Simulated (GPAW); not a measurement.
Planning a run of GPAW 26.7.0 on AlH3 (R-3c). The input:

```python
import json
import numpy as np
from gpaw.mpi import world
from gpaw import GPAW

calc = GPAW('gs.gpw').fixed_density(kpts={'size': (6, 6, 6), 'gamma': True},
    nbands=87,
    convergence={'bands': 75},
    txt='nscf.txt')
calc.write('full.gpw', mode='all')
res = {}
kpts = calc.get_ibz_k_points()
res['kpts'] = kpts
res['eigenvalues'] = [calc.get_eigenvalues(kpt=k) for k in range(len(kpts))]
res['n_electrons'] = calc.get_number_of_electrons()

if world.rank == 0:
    with open('result.json', 'w') as f:
        json.dump(res, f, default=lambda x: x.tolist())
```

```sh
mpirun -n 4 gpaw python run.py
```

The stored states that it reads are on a 6×6×6 mesh. The structure is trigonal, space group R-3c (No. 167). Conventional cell: a = 4.449 Å, b = 4.449 Å, c = 11.804 Å, α = 90.00°, β = 90.00°, γ = 120.00°. Nearest to Al lie 6 H at 1.72 Å. H has 2 Al at 1.72 Å nearest. Farther neighbours are not listed.

Q: How long will it take on 4 MPI ranks of Arm Neoverse V2, shared host, and how much memory?

It took 53 s; on shared hardware allow 26 s to 1.8 min. Peak host memory was 0.88 GiB.

[Paths, hosts, dates, memory and timing lines, banners, echoed tables and standing remarks are left out of the program output.]

[Logs are printed without paths, hosts, clocks, repeated set-up lines and the standing remarks that a program may print on its own settings, such as how far it seeks lower states.]

[Runs of the session that timed out or met a known fault of the program may be left out.]

[Hosts, paths, dates, database ids (printed as entryN), source tags and the programs' standing remarks are cut or masked in the printed files.]
